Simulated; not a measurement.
# V_N (+2) in a 54-atom cell of AlN (F-43m), part 2 of 2

Aim: the structure, spin and electronic states of V_N in AlN (F-43m) with charge +2. The model is a cell of 54 host atoms with 1 N taken out.

Plane-wave PAW DFT, r2SCAN and PBEsol; relaxation and single points of a defect supercell at fixed charge in a uniform background.

So far: The starting structure; Relaxation, r2SCAN.

## 3. Single point

Level of this step: plane-wave PAW DFT, r2SCAN; single point of a charged defect supercell on the structure relaxed with r2SCAN; PAW set soft_1.

The relaxed structure is kept and the sampling changed to a 2×2×2 shifted mesh. This run also reports how far each state near the gap is spread, and the spin density at the nuclei.

The sampling is now a 2×2×2 shifted mesh.

The input, qp2_M1.point/input.yaml:

```yaml
crystal:
  checkpoint: "../qp2_M1.relax.run"
  host: checkpoint
total_charge: 2
basis:
  ecutwfc: 500
  xc_grid: 2
hamiltonian:
  xc: r2scan
  pseudopotentials: { kind: paw, paw: { folder: soft_1 } }
kpoints:
  mp_grid: { grid: [2, 2, 2], shift: [0.5, 0.5, 0.5] }
magnetization:
  spin_polarized: true
  initial_magnetization: 1
  spin_locking: { lock_magnetization: hard }
scf:
  occupations: { method: fermi_dirac, width: 0.01 }
  max_iter: 80
output:
  forces: true
  eigenvalues: true
  charged_corrections:
    epsilon: 4.64
    static_epsilon: 8.51
    defect_position: [0.416667, 0.416667, 0.416667]
  eigenstates: { localisation: true }
  populations: true
  efg: {}
  band_densities: [{ bands: [v1, v1] }, { bands: [c1, c1] }]
  write_density: true
  write_potential: true
  volumetric_format: npy
checkpoint:
  read: "../qp2_M1.relax.run"
  write: "../qp2_M1.point.run"
  compress: false
  write_wavefunctions: false
  write_every: 100000
```

On the command line:

```console
> dft run input.yaml --threads 4 --pin off --max-ram 7536MiB --backend cpu --events-out ev --progress --plain --runs-dir out
```

Numbers of over 12 decimals in the logs are rounded to 6 here.

The program printed:

```text
[...]
crystal.checkpoint: the structure is that of <dir>, a `relax` run, at its step 10: its result, under r2scan at a charge of 2 e; 53 atoms read, 0 with a starting moment; crystal.structure_sha256 for this input is
[...]
Crystal: 53 atoms, lattice volume = 563.102 Å³
Basis set: ecut = 500 eV, 14331 PW (Γ), exchange–correlation on 144×144×144 points (8 copies of the dense FFT grid, shifted against one another)
Bands: 158, of which v1, the nominal top of the filled ones, is band 105 counted from 1 (104 counted from 0)
Symmetry: 1 space group operations
[...]
k-points: 4 of 8 (time reversal used)
[...]
Stability of the state it starts from, as read at its close in the collinear treatment: not read, because the mixer in use, unlike msr1, does not test its closes by its own steps (another_mixer); its run was given moments
Starting moments: Σ|m| = 1 μB on 53 of 53 sites; this step starts from the density that it was given
[...]
SCF iter  10: F=-24694.840520 eV  HF=-24694.840520 eV  |F-HF|=3.79e-9  |Δ(HF+E_count)|=   9.09e-9  Δρ=9.05e-7 (↑9.03e-7 ↓9.05e-7)  dr2=1.23e-8  dr2_τ=1.21e-10  dr2_m=1.78e-10  M=1.000 μB ∫|m|=1.088 μB  ethr=1.88e-11  ⟨swp⟩=6.0  Hψ=5133  notcnv=0
SCF 1 converged in 10 iterations: F = -24694.840520 eV  dr2 = 1.23e-8
[...]
this state was not tested for a lower state beside it, because the mixer in use, unlike msr1, does not test its closes by its own steps (another_mixer; see scf.mixing.algorithm and scf.lower_state_search)
SCF converged after 10 iterations
Magnetization: 1.0000 μB (105.0000 up, 104.0000 down)
Absolute magnetization: 1.0915 μB (∫|ρ↑−ρ↓|, with the PAW one-centre terms)
[...]
Per-site moments (μB) at R_I (Å): [(-2.074141384163048e-5, 0.778912), (0.000451131, 0.777646), (0.00149638, 0.777680), [... 50 left out ...]
Free energy (F): -24694.840520 eV
[...]
Internal energy: -24694.840520 eV  (E = F + TS)
E sigma→0 (E₀):  -24694.840520 eV
Fermi energy:    7.760154 (↑ 8.970266, ↓ 7.436505) eV
[...]
--- Forces (eV/Å), atoms counted from 1 ---
  atom   1  Al     0.03515979     0.03448410     0.03484301
  atom   2  N     -0.04191881    -0.04412413    -0.04301660
  [... 7 atoms left out ...]
  atom  10  N      0.02054180    -0.05264555    -0.05115508
  [... 5 atoms left out ...]
  atom  16  N     -0.04051240    -0.02360177    -0.01869768
  [... 5 atoms left out ...]
  atom  22  N     -0.05033874     0.01838725    -0.04950951
  [... 3 atoms left out ...]
  atom  26  N     -0.04959609    -0.04998391     0.01930411
  atom  27  Al     0.05081261     0.05517992     0.05520504
  atom  28  Al     0.00293858     0.00719332     0.05169105
  [... 2 atoms left out ...]
  atom  31  N     -0.01723753    -0.02219161    -0.04110326
  atom  32  Al     0.00453098     0.05078392     0.00695601
  [... 10 atoms left out ...]
  atom  43  N     -0.02237794    -0.01703619    -0.04076083
  atom  44  Al     0.05204951     0.00452149     0.00436358
  [... 9 atoms left out ...]
  max |Σ_I F_I| component: 1.66e-2 eV/Å
--- PAW observables at the nuclei: V_zz in 10²¹ V/m², potentials from the cell's mean, atoms counted from 1 ---
  [... 18 lines on atoms farther from the defect left out ...]
  atom  10  N  V_zz =    +1.012167   η = 0.6522   by run symmetry: allowed
            electrostatic potential = -516.188911 V   contact ρ = 1411.198027 e/Å³   contact ρ_s (e/Å³): all electrons +0.077422, valence +0.105045
  [... 10 lines on atoms farther from the defect left out ...]
  atom  16  N  V_zz =    +0.986398   η = 0.6673   by run symmetry: allowed
[...]
atom  22  N  V_zz =    +1.013177   η = 0.6510   by run symmetry: allowed
[...]
atom  26  N  V_zz =    +1.012652   η = 0.6525   by run symmetry: allowed
[...]
atom  27  Al V_zz =    +7.820807   η = 0.0006   by run symmetry: allowed
[...]
atom  28  Al V_zz =    +7.673330   η = 0.0203   by run symmetry: allowed
[...]
atom  31  N  V_zz =    +0.987052   η = 0.6672   by run symmetry: allowed
[...]
atom  32  Al V_zz =    +7.671821   η = 0.0203   by run symmetry: allowed
[...]
atom  43  N  V_zz =    +0.986341   η = 0.6703   by run symmetry: allowed
[...]
atom  44  Al V_zz =    +7.674679   η = 0.0203   by run symmetry: allowed
[...]
--- Charged-cell corrections in eV (Makov–Payne, q = +2.000 e, ε = 4.640 of the electrons, 8.510 with the ions) ---
[...]
E_corr1          = +2.170906  (monopole, q²α_M/2εL)
  F Makov-Payne    = n/a  (the rows are of the electrons' constant alone; dft place-levels tells what screens the charge)
[...]
--- Band table (eV; the first three rows and the last of 8) ---
[...]
[... further k-points left out ...]
--- Löwdin populations: 53 sites ---
  site symbol       q [e]    m [muB]
     0     Al      1.8671    -0.0000
     1      N      6.0248     0.0005
  [... 7 atoms left out ...]
     9      N      6.0231     0.0262
  [... 5 atoms left out ...]
    15      N      6.0225     0.0270
  [... 5 atoms left out ...]
    21      N      6.0230     0.0262
  [... 3 atoms left out ...]
    25      N      6.0231     0.0262
    26     Al      1.9324     0.1520
    27     Al      1.9375     0.1579
  [... 2 atoms left out ...]
    30      N      6.0225     0.0270
    31     Al      1.9375     0.1580
  [... 10 atoms left out ...]
    42      N      6.0226     0.0270
    43     Al      1.9374     0.1578
  [... 9 atoms left out ...]
  spilling = 0.007940 (of n_electrons = 209.000000)
--- Band densities, each state counted as filled ---
  window                                       electrons  max residual (eV)  cut levels
  bands: [v1, v1]                    1.000000 + 1.000000             3.4e-4           0
  bands: [c1, c1]                    1.000000 + 1.000000             2.5e-4           0
```

It took 2.1 min on 4 threads of Intel Xeon Platinum 8259CL at 2.50GHz (Skylake/Cascade Lake), shared host; peak memory 2.9 GiB; 8 min of CPU time.

In the SCF lines HF is the Harris–Foulkes energy and dr2 the Hartree energy of the density residual, in eV; the loop may stop once dr2 is under the threshold and the program's other checks hold. Hψ counts applications of the Hamiltonian.

Under r2SCAN at a 2×2×2 shifted mesh the largest force component on this structure is 0.06 eV/Å.

From eigenstates.tsv, first k-point; energies on the run's zero. The participation number counts the atoms that a state is spread over, of 53; bands count from 0.

```csv
spin,band,energy (eV),occupation,participation,largest share on,share
down,98,6.192,1.00,26.2,N35,0.07
down,99,6.195,1.00,29.8,N37,0.05
down,100,6.280,1.00,28.1,N35,0.06
down,101,6.280,1.00,28.1,N47,0.06
down,102,6.530,1.00,23.6,N47,0.07
down,103,6.530,1.00,23.5,N14,0.07
down,104,8.336,0.00,10.2,Al28,0.15
down,105,11.395,0.00,25.8,Al27,0.13
down,106,11.611,0.00,37.4,Al27,0.08
down,107,11.687,0.00,44.7,Al44,0.05
down,108,11.687,0.00,44.7,Al19,0.04
up,99,6.181,1.00,25.6,N37,0.07
up,100,6.271,1.00,27.2,N35,0.06
up,101,6.271,1.00,27.2,N47,0.06
up,102,6.524,1.00,23.2,N47,0.07
up,103,6.524,1.00,23.2,N14,0.07
up,104,6.822,1.00,12.5,Al28,0.13
up,105,11.052,0.00,13.1,Al27,0.22
up,106,11.496,0.00,10.9,Al44,0.23
up,107,11.496,0.00,10.9,Al32,0.19
up,108,11.555,0.00,41.8,Al27,0.05
up,109,11.698,0.00,44.0,Al44,0.05
```

Under r2SCAN at the first k-point of a 2×2×2 shifted mesh, the highest filled state is spin up, spread over 12 of 53 atoms, and the lowest empty one, 1.51 eV above it, is spin down, spread over 10 of 53 atoms.

Löwdin populations of the atoms near the centre, and their excess over far atoms of the same element, which can also hold differences between inequivalent host sites (the log counts sites from 0):

```csv
atom,distance from the centre (Å),electrons,excess
Al32,2.10,1.938,0.068
Al44,2.11,1.937,0.068
Al28,2.11,1.937,0.068
Al27,2.11,1.932,0.063
N26,3.08,6.023,-0.008
N10,3.08,6.023,-0.008
N31,3.08,6.023,-0.009
N16,3.08,6.023,-0.009
```

The atoms' spheres hold 0.29 of the 1 μB, none over 0.03 μB.

Contact couplings A = (2/3) μ0 ge μB gN μN ρs / (2S h), for each element's most abundant magnetic isotope:

```csv
atom,isotope,distance from the centre (Å),contact spin density (e/Å³),A (MHz)
Al32,27Al,2.10,0.166,28.7
Al28,27Al,2.11,0.166,28.6
Al44,27Al,2.11,0.165,28.6
Al27,27Al,2.11,0.154,26.6
Al25,27Al,4.76,0.0604,10.4
Al9,27Al,4.76,0.0604,10.4
Al21,27Al,4.76,0.0604,10.4
Al7,27Al,4.76,0.0556,9.6
Al19,27Al,4.76,0.0556,9.6
Al3,27Al,4.76,0.0556,9.6
```

Spin density in the ac plane at fractional y = 0.417, through the centre, with atoms of N within 0.45 Å of it.

Values in e/Å³, 13 rows by 16 columns, each cell a mean:
```
 0.001  0.000  0.000  0.000  0.000  0.002  0.004  0.004  0.001  0.000  0.000  0.000  0.001  0.004  0.003  0.002
 0.006  0.001  0.000  0.000  0.000  0.003  0.006  0.003  0.001  0.000  0.000  0.000  0.000  0.000  0.001  0.004
 0.019  0.010  0.002  0.001  0.001  0.002  0.017  0.011  0.001  0.000  0.000  0.000  0.000  0.000  0.000  0.003
 0.001  0.021  0.025  0.002  0.000  0.004  0.027  0.016  0.001  0.000  0.000  0.000  0.001  0.000  0.000  0.000
 0.000  0.003  0.004 -0.001  0.005  0.007  0.003  0.004  0.001  0.000  0.000  0.000  0.000  0.000  0.000  0.000
 0.000  0.000 -0.001  0.003  0.023  0.044  0.033  0.010  0.000  0.000  0.001  0.000  0.000  0.000  0.000  0.000
 0.004  0.007  0.001  0.004  0.028  0.060  0.069  0.046  0.016  0.001  0.003  0.006  0.004  0.003  0.001  0.003
 0.018  0.023  0.023  0.001  0.023  0.058  0.077  0.074  0.051  0.017  0.002  0.031  0.021  0.013  0.004  0.005
 0.004  0.002  0.005  0.001  0.007  0.036  0.057  0.061  0.057  0.036  0.005  0.003  0.004  0.003  0.003  0.002
 0.000  0.000  0.000  0.001  0.000  0.004  0.014  0.021  0.022  0.015  0.003  0.000  0.001  0.000  0.000  0.000
 0.000  0.000  0.000  0.000  0.001  0.004  0.007  0.001  0.001  0.000  0.001  0.009  0.003  0.000  0.000  0.000
 0.000  0.000  0.000  0.000  0.000  0.002  0.025  0.018  0.001  0.000  0.004  0.031  0.011  0.001  0.000  0.000
 0.000  0.000  0.000  0.000  0.000  0.003  0.017  0.011  0.001  0.000  0.001  0.001  0.016  0.013  0.003  0.000
```
Columns run along a (9.3 Å), rows up along c (9.3 Å). Atoms in or near the plane, at fractional coordinates: N at (0.08, 0.08), N at (0.08, 0.42), N at (0.08, 0.75), N at (0.42, 0.08), N at (0.42, 0.75), N at (0.75, 0.08), N at (0.75, 0.42), N at (0.75, 0.75).

Valence density in the ac plane at fractional y = 0.417, through the centre, with atoms of N within 0.45 Å of it. It is the smooth field of the valence electrons, not physical close to the nuclei.

Values in e/Å³, 13 rows by 16 columns, each cell a mean:
```
0.2 0.3 0.3 0.3 0.2 0.1 0.2 0.3 0.3 0.2 0.1 0.2 0.3 0.3 0.2 0.1
0.6 0.4 0.1 0.1 0.2 0.5 0.5 0.2 0.1 0.1 0.4 0.6 0.3 0.1 0.1 0.3
1.9 2.4 0.8 0.2 0.3 1.2 2.5 1.3 0.3 0.2 0.7 2.4 1.9 0.5 0.1 0.4
1.2 2.9 2.0 0.5 0.2 0.7 2.4 2.7 0.8 0.2 0.4 1.9 2.9 1.4 0.3 0.2
0.2 0.6 0.7 0.4 0.2 0.2 0.5 0.7 0.5 0.2 0.1 0.3 0.7 0.6 0.3 0.1
0.3 0.2 0.1 0.1 0.1 0.1 0.1 0.1 0.1 0.1 0.3 0.3 0.2 0.1 0.1 0.2
1.5 1.5 0.4 0.1 0.1 0.1 0.1 0.1 0.1 0.1 0.7 1.8 1.1 0.2 0.1 0.4
1.7 3.3 1.9 0.4 0.1 0.1 0.1 0.1 0.1 0.1 0.6 2.4 3.1 1.1 0.2 0.3
0.4 1.2 1.2 0.5 0.2 0.1 0.1 0.1 0.1 0.1 0.2 0.6 1.4 0.9 0.3 0.1
0.2 0.2 0.2 0.2 0.2 0.2 0.2 0.1 0.1 0.1 0.2 0.2 0.2 0.2 0.2 0.2
1.0 0.8 0.2 0.1 0.2 0.8 1.0 0.3 0.1 0.1 0.5 1.1 0.6 0.1 0.1 0.4
2.0 3.1 1.4 0.3 0.2 1.2 3.0 2.1 0.4 0.2 0.7 2.7 2.7 0.8 0.2 0.4
0.8 2.1 1.8 0.5 0.2 0.4 1.6 2.2 0.9 0.2 0.3 1.2 2.3 1.3 0.3 0.2
```
Columns run along a (9.3 Å), rows up along c (9.3 Å). Atoms in or near the plane, at fractional coordinates: N at (0.08, 0.08), N at (0.08, 0.42), N at (0.08, 0.75), N at (0.42, 0.08), N at (0.42, 0.75), N at (0.75, 0.08), N at (0.75, 0.42), N at (0.75, 0.75).

Electrostatic potential energy in the ac plane at fractional y = 0.417, through the centre, with atoms of N within 0.45 Å of it. With pseudopotentials it is smooth inside the atoms' cores, unlike the true potential.

Ten even steps from '0' (-41 eV) to '9' (11 eV), each cell a mean:
```
67999976668999866678999866
67899987667999986668999976
78999998878999998778999998
87899999977999999878999999
52379999842489999732699999
60027888840048999720069999
84015876772027877861048877
77657866677558866777568766
67999976668999866678999866
67899997778999986668999976
78999999888999998878999998
87899999999999999878999999
52379999999999999732599999
61027999999999999720169999
84015888899999888851048877
77657876789999876676568766
67999866678999976668999866
67899976668999987667999976
78999998778999999878999998
87899999877999999877999999
52379999842489999732699999
60027999840048999720069999
84015877872027877851048777
78657866677558866787568766
```
Columns run along a (9.3 Å; values clipped at the 3rd and 97th percentile), rows up along c (9.3 Å). Atoms in or near the plane, at fractional coordinates: N at (0.08, 0.08), N at (0.08, 0.42), N at (0.08, 0.75), N at (0.42, 0.08), N at (0.42, 0.75), N at (0.75, 0.08), N at (0.75, 0.42), N at (0.75, 0.75).

## 4. Single point on the relaxed structure, PBEsol

PBEsol on the same structure is run to see how far the result rests on the functional, though not on the errors that semilocal functionals share. This run also reports how far each state near the gap is spread, and the spin density at the nuclei.

The input, qp2_M1.pbesol/input.yaml:

```yaml
crystal:
  checkpoint: "../qp2_M1.relax.run"
  host: checkpoint
total_charge: 2
basis:
  ecutwfc: 420
  xc_grid: 2
hamiltonian:
  xc: pbesol
  pseudopotentials: { kind: paw, paw: { folder: soft_1 }, xc_functional: pbe }
kpoints:
  mp_grid: { grid: [2, 2, 2], shift: [0.5, 0.5, 0.5] }
magnetization:
  spin_polarized: true
  initial_magnetization: 1
  spin_locking: { lock_magnetization: hard }
scf:
  occupations: { method: fermi_dirac, width: 0.01 }
  max_iter: 80
output:
  forces: true
  eigenvalues: true
  charged_corrections:
    epsilon: 4.64
    static_epsilon: 8.51
    defect_position: [0.416667, 0.416667, 0.416667]
  eigenstates: { localisation: true }
  populations: true
  efg: {}
checkpoint:
  write: "../qp2_M1.pbesol.run"
  compress: false
  write_wavefunctions: false
  write_every: 100000
```

The program printed:

```text
[...]
Crystal: 53 atoms, lattice volume = 563.102 Å³
Basis set: ecut = 420 eV, 10969 PW (Γ), exchange–correlation on 128×128×128 points (8 copies of the dense FFT grid, shifted against one another)
Bands: 158, of which v1, the nominal top of the filled ones, is band 105 counted from 1 (104 counted from 0)
Symmetry: 1 space group operations
[...]
k-points: 4 of 8 (time reversal used)
[...]
Starting moments: Σ|m| = 1 μB on 53 of 53 sites
[...]
SCF iter   1: F=—  HF=-24136.721949 eV  |F-HF|=—  |Δ(HF+E_count)|=         —  Δρ=7.12e-2 (↑7.01e-2 ↓7.12e-2)  dr2=1.41e2  dr2_m=4.88e-2  M=1.000 μB ∫|m|=1.006 μB  β_m=0.30  ethr=3.10e-3  ⟨swp⟩=6.0  Hψ=5043  notcnv=0  defer=202
[...]
atom  44  Al V_zz =    +7.667744   η = 0.0211   by run symmetry: allowed
[...]
E_corr1          = +2.170906  (monopole, q²α_M/2εL)
[...]
--- Band table (eV; the first three rows and the last of 8) ---
[...]
[... further k-points left out ...]
--- Löwdin populations: 53 sites ---
  site symbol       q [e]    m [muB]
     0     Al      1.9408     0.0001
     1      N      5.9538     0.0007
  [... 7 atoms left out ...]
     9      N      5.9542     0.0238
  [... 5 atoms left out ...]
    15      N      5.9537     0.0247
  [... 5 atoms left out ...]
    21      N      5.9541     0.0238
  [... 3 atoms left out ...]
    25      N      5.9541     0.0238
    26     Al      1.9954     0.1557
    27     Al      2.0002     0.1611
  [... 2 atoms left out ...]
    30      N      5.9536     0.0247
    31     Al      2.0003     0.1611
  [... 10 atoms left out ...]
    42      N      5.9537     0.0247
    43     Al      2.0001     0.1610
  [... 9 atoms left out ...]
  spilling = 0.007300 (of n_electrons = 209.000000)
[key lines of the parts left out:]
SCF converged after 11 iterations
Magnetization: 1.0000 μB (105.0000 up, 104.0000 down)
Free energy (F): -24093.362073 eV
Fermi energy:    7.703865 (↑ 8.865663, ↓ 7.330459) eV
```

Wall time 70 s (4 threads); peak memory 2.1 GiB; 4.3 min of CPU time.

Under PBEsol at a 2×2×2 shifted mesh the largest force component on this structure is 0.12 eV/Å, so it isn't at rest in these settings.

Under PBEsol at the first k-point of a 2×2×2 shifted mesh, the highest filled state is spin up, spread over 12 of 53 atoms, and the lowest empty one, 0.89 eV above it, is spin down, spread over 11 of 53 atoms.

The atoms' spheres hold 0.27 of the 1 μB, none over 0.02 μB.

Contact couplings A = (2/3) μ0 ge μB gN μN ρs / (2S h), for each element's most abundant magnetic isotope:

```csv
atom,isotope,distance from the centre (Å),contact spin density (e/Å³),A (MHz)
Al32,27Al,2.10,0.172,29.7
Al28,27Al,2.11,0.172,29.7
Al44,27Al,2.11,0.172,29.7
Al27,27Al,2.11,0.167,28.8
Al21,27Al,4.76,0.0568,9.8
```

From the caveats of place-levels on the r2SCAN run of this state at a 2×2×2 shifted mesh, each cut to its opening words:

- charge +2 (1 μB): it parts from the run at its places by a charge that spreads by about 1.5 Å along one vector (1.3 Å or more is wide), by its potential at epsilon 4.64, taken [...]
- charge +2 (1 μB): its alignment with the host at atomic sites is doubtful: the mean over the far sites moves by -0.2786 eV from their farther parts to their nearer, more than [...]
- charge +2 (1 μB): flagged: stability check not made

## 5. Summary of results

| Property | Result |
| --- | --- |
| charge | +2 |
| total moment | 1.00 μB, locked in the input |
| energy gained in the first finished relaxation of this state as set up | 2.34 eV, from the randomly displaced start |
| largest displacement from the ideal sites (r2SCAN) | 0.22 Å |
| atoms nearest to the centre (r2SCAN) | Al 2.10, Al 2.11, Al 2.11, Al 2.11, N 3.08, N 3.08, N 3.08, N 3.08, N 3.08, N 3.09, N 3.09, N 3.09, N 3.09, N 3.09 Å |
| correction by place-levels, image charge and alignment (r2SCAN) | 0.76 eV |
| highest filled state at the first k-point (r2SCAN, 2×2×2 shifted mesh) | spin up, spread over 12 of 53 atoms |
| lowest empty state at the first k-point (r2SCAN, 2×2×2 shifted mesh) | 1.51 eV above it, spin down, spread over 10 of 53 atoms |
| largest contact hyperfine coupling (r2SCAN, 2×2×2 shifted mesh) | 29 MHz (27Al, Al32) |
| highest filled state at the first k-point (PBEsol, 2×2×2 shifted mesh) | spin up, spread over 12 of 53 atoms |
| lowest empty state at the first k-point (PBEsol, 2×2×2 shifted mesh) | 0.89 eV above it, spin down, spread over 11 of 53 atoms |
| largest contact hyperfine coupling (PBEsol, 2×2×2 shifted mesh) | 30 MHz (27Al, Al32) |

In words: At charge +2 the cell relaxes by 2.34 eV from its start (a figure that depends in part on that start) in its first finished relaxation; after the last one (r2SCAN) atoms stand up to 0.22 Å from the ideal sites; at the first k-point (r2SCAN, 2×2×2 shifted mesh) the highest filled state is spread over 12 of 53 atoms and the lowest empty one lies 1.51 eV above it. place-levels (r2SCAN) holds charge +2 at 1 μB, and puts (+3/+2) at -0.21 eV and (+2/+1) at 0.39 eV above the valence top, with a gap of 3.92 eV. The energy fell by 2.344 eV from the randomly displaced start; against the sites as typed, Al27 ends farthest off, by 0.22 Å, once the mean shift is taken out. Against a neutral run at the same places, place-levels reads the difference in charge as wide (1.48 Å where it is widest against the cell, wide from 1.31 Å); the carrier so read can be that of either run. What this leaves open (r2SCAN results): r2SCAN makes the gap too small and tends to spread out bound carriers.

[Logs are printed without paths, hosts, clocks, repeated set-up lines and the standing remarks that a program may print on its own settings, such as how far it seeks lower states.]

[Hosts, paths, dates, database ids (printed as entryN), source tags and the programs' standing remarks are cut or masked in the printed files.]

[A defect's name tells the site on which it was built; relaxed atoms can leave that site.]

[For some hosts the program warned that the k-mesh of the response run may be too coarse for force constants and the static dielectric constant; such warnings are not shown here.]
